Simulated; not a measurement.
# MgF2 (Sellaite): the PBE gap against the k mesh of the density

How far can the k mesh of the density be lowered for the gap of MgF2 (Sellaite)?

Main program and level: unnamed code; DFT, PBE, plane waves, PAW.

Most raw output is cut from this account.

### Step 1. Set-up

Symmetry: P4_2/mnm, No. 136, tetragonal system. Conventional cell: a = 4.625 Å, b = 4.625 Å, c = 3.052 Å, α = 90.00°, β = 90.00°, γ = 90.00°. Nearest to Mg lie 6 F at 1.98 to 2.00 Å. Nearest to F lie 3 Mg at 1.98 to 2.00 Å. Farther neighbours and most contacts between anions are not listed.

Structure file:

```cif
data_structure
_symmetry_space_group_name_H-M 'P4_2/mnm'
_symmetry_Int_Tables_number 136
_cell_length_a 4.6250
_cell_length_b 4.6250
_cell_length_c 3.0520
_cell_angle_alpha 90.000
_cell_angle_beta 90.000
_cell_angle_gamma 90.000
_cell_volume 65.28
loop_
_atom_site_label
_atom_site_type_symbol
_atom_site_symmetry_multiplicity
_atom_site_Wyckoff_symbol
_atom_site_fract_x
_atom_site_fract_y
_atom_site_fract_z
_atom_site_occupancy
Mg1 Mg 2 a 0.00000 0.00000 0.00000 1
F1 F 4 f 0.30300 0.30300 0.00000 1
```

The cell and positions come from the Crystallography Open Database and are kept as given unless a step says otherwise. The default PAW set here is soft_2. Its files were made with PBE.

### Step 2. k mesh of the density: 2×2×2

File input.yaml:

```yaml
crystal:
  lattice:
    - [4.625, 0.0, 0.0]
    - [0.0, 4.625, 0.0]
    - [0.0, 0.0, 3.052]
  atoms:
    - { symbol: Mg, position: [0.0, 0.0, 0.0] }
    - { symbol: Mg, position: [0.5, 0.5, 0.5] }
    - { symbol: F, position: [0.303, 0.303, 0.0] }
    - { symbol: F, position: [0.197, 0.803, 0.5] }
    - { symbol: F, position: [0.697, 0.697, 0.0] }
    - { symbol: F, position: [0.803, 0.197, 0.5] }
kpoints:
  mp_grid: { grid: [2, 2, 2] }
  band_path:
    path:
      - [0.0, 0.0, 0.0]
      - [0.0, 0.5, 0.0]
      - [0.5, 0.5, 0.0]
      - [0.0, 0.0, 0.5]
      - [0.0, 0.5, 0.5]
      - [0.5, 0.5, 0.5]
    npoints: 1
hamiltonian:
  xc: pbe
scf:
  occupations: { method: fixed }
  n_extra_bands: 6
output:
  eigenvalues: true
  forces: true
  stress: true
```

On the command line:

```
$ dft run input.yaml --threads 8 --pin off --max-ram 55296MiB --backend cuda --events-out ev --progress --plain --runs-dir out --devices 1 --max-vram 24GiB  # rebuilt from the run's record
```

Wall time 1.4 s (1 × NVIDIA H100 80GB HBM3 with 8 threads of AMD EPYC 7R13 (Zen 3), shared host); peak memory 0.96 GiB; 2.2 s of CPU time.

This step gave:

```
pressure             : 4.911 GPa
gap                  : 7.122 eV
valence top at       : Γ
conduction bottom at : Γ
least direct gap     : 7.122 eV
```

The gap is direct, at Γ.

### Step 3. k mesh of the density: 4×4×4

input.yaml, as its differences from that of step 2:

```diff
@@ -13,3 +13,3 @@
 kpoints:
-  mp_grid: { grid: [2, 2, 2] }
+  mp_grid: { grid: [4, 4, 4] }
   band_path:
```

Wall time 1.5 s (1 × NVIDIA H100 80GB HBM3 with 8 threads); peak memory 0.97 GiB.

This step gave:

```
pressure             : 4.550 GPa
gap                  : 7.134 eV
valence top at       : Γ
conduction bottom at : Γ
least direct gap     : 7.134 eV
```

The gap is 7.134 eV, +0.013 eV from the run before at this level.

### Step 4. k mesh of the density: 6×6×8 (the default)

input.yaml, the sections that differ from step 3:

```yaml
kpoints:
  mp_grid: { grid: [6, 6, 8] }
  band_path:
    path:
      - [[0.0, 0.0, 0.0], [0.0, 0.5, 0.0], [0.5, 0.5, 0.0], [0.0, 0.0, 0.0], [0.0, 0.0, 0.5], [0.0, 0.5, 0.5], [0.5, 0.5, 0.5], [0.0, 0.0, 0.5]]
      - [[0.0, 0.5, 0.0], [0.0, 0.5, 0.5]]
      - [[0.5, 0.5, 0.0], [0.5, 0.5, 0.5]]
    npoints: 10
scf:
  occupations: { method: fermi_dirac, width: 0.02 }
  n_extra_bands: 6
output:
  eigenvalues: true
  forces: true
  stress: true
  write_density: true
  write_potential: true
  elf: true
  volumetric_format: npy
# crystal, hamiltonian: as in step 3
```

It took 1.8 s on 1 × NVIDIA H100 80GB HBM3 with 8 threads; peak memory 0.99 GiB; 2.9 s of CPU time.

This step gave:

```yaml
pressure: 4.550 GPa
gap: 7.134 eV
valence_top_at: Γ
conduction_bottom_at: Γ
least_direct_gap: 7.134 eV
```

The gap is 7.134 eV, as in the run before at this level.

### Step 5. k mesh of the density: 8×8×12

input.yaml, the sections that differ from step 4:

```yaml
kpoints:
  mp_grid: { grid: [8, 8, 12] }
  band_path:
    path:
      - [0.0, 0.0, 0.0]
      - [0.0, 0.5, 0.0]
      - [0.5, 0.5, 0.0]
      - [0.0, 0.0, 0.5]
      - [0.0, 0.5, 0.5]
      - [0.5, 0.5, 0.5]
    npoints: 1
scf:
  occupations: { method: fixed }
  n_extra_bands: 6
output:
  eigenvalues: true
  forces: true
  stress: true
# crystal, hamiltonian: as in step 4
```

Run time: 1.9 s. Hardware: 1 × NVIDIA H100 80GB HBM3 with 8 threads; peak memory 0.97 GiB.

This step gave:

```yaml
pressure: 4.550 GPa
gap: 7.134 eV
valence_top_at: Γ
conduction_bottom_at: Γ
least_direct_gap: 7.134 eV
```

The gap is 7.134 eV, as in the run before at this level.

### Step 6. The series

Differences are against the last row; a negative gap means that bands overlap, and a run with a band path holds that path's time. Times are wall times on 1 × NVIDIA H100 80GB HBM3 with 8 threads of AMD EPYC 7R13 (Zen 3), shared host, good to a factor of about two.

```
k mesh of the density  gap (eV)  direct gap (eV)  gap error (eV)  energy error (meV/atom)  irreducible k   time
                2×2×2     7.122            7.122          −0.013                    +18.9              6  1.4 s
                4×4×4     7.134            7.134         −0.0001                     +0.1             18  1.5 s
                6×6×8     7.134            7.134          +0.000                     +0.0             50  1.8 s
               8×8×12     7.134            7.134          +0.000                     +0.0            105  1.9 s
```

### Step 7. Summary of results

```yaml
2x2x2: 7.122 eV
4x4x4: 7.134 eV
6x6x8: 7.134 eV
8x8x12: 7.134 eV
```

**Reading.** The gap holds to 0.02 eV from 2×2×2 on, the cheapest setting tried. At 2×2×2 the gap is off by −0.013 eV and the energy by +19 meV/atom. The gap is read over the mesh and added points near the edges, so meshes differ mainly through the density and, for a hybrid, the exchange operator.

[Paths, hosts, dates, memory and timing lines, banners, echoed tables and standing remarks are left out of the program output.]

[Logs are printed without paths, hosts, clocks, repeated set-up lines and the standing remarks that a program may print on its own settings, such as how far it seeks lower states.]

[Runs of the session that timed out or met a known fault of the program may be left out.]

[Cells called generated may have been cut or substituted from an entry of the Crystallography Open Database or the Materials Project.]

[Hosts, paths, dates, database ids (printed as entryN), source tags and the programs' standing remarks are cut or masked in the printed files.]
